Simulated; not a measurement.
Records of electronic-structure calculations.

```xyz
2
Lattice="0.000 3.126 3.126 3.126 0.000 3.126 3.126 3.126 0.000" Properties=species:S:1:pos:R:3 pbc="T T T" subject="CsH (Fm-3m): the cell at rest" method="DFT PBEsol, scalar-relativistic, plane waves, PAW" program="unnamed code" settings_of_one_run="cutoff 420 eV, 8×8×8 k-mesh, fixed occupations" cost="3 runs, 3.7 s in all on 4 threads of Intel Xeon Platinum 8488C (Sapphire Rapids), shared host (the runs of this entry)" notes="The database entry behind the starting cell differs from later determinations by our own check (0.1 to 0.3 % short, probably kX units). Spin-orbit coupling is left out, which can matter for the heavy elements here." space_group_after_relaxation_within_0p01_a="Fm-3m" lattice_constant_a="6.252 Å" lattice_constant_b="6.252 Å" lattice_constant_c="6.252 Å" volume_per_atom="30.6 Å³" gap_on_the_k_mesh="2.06 eV"
Cs    0.000    0.000    0.000
H     3.126    3.126    3.126
```

[Logs are printed without paths, hosts, clocks, repeated set-up lines and the standing remarks that a program may print on its own settings, such as how far it seeks lower states.]

[Hosts, paths, dates, database ids (printed as entryN), source tags and the programs' standing remarks are cut or masked in the printed files.]
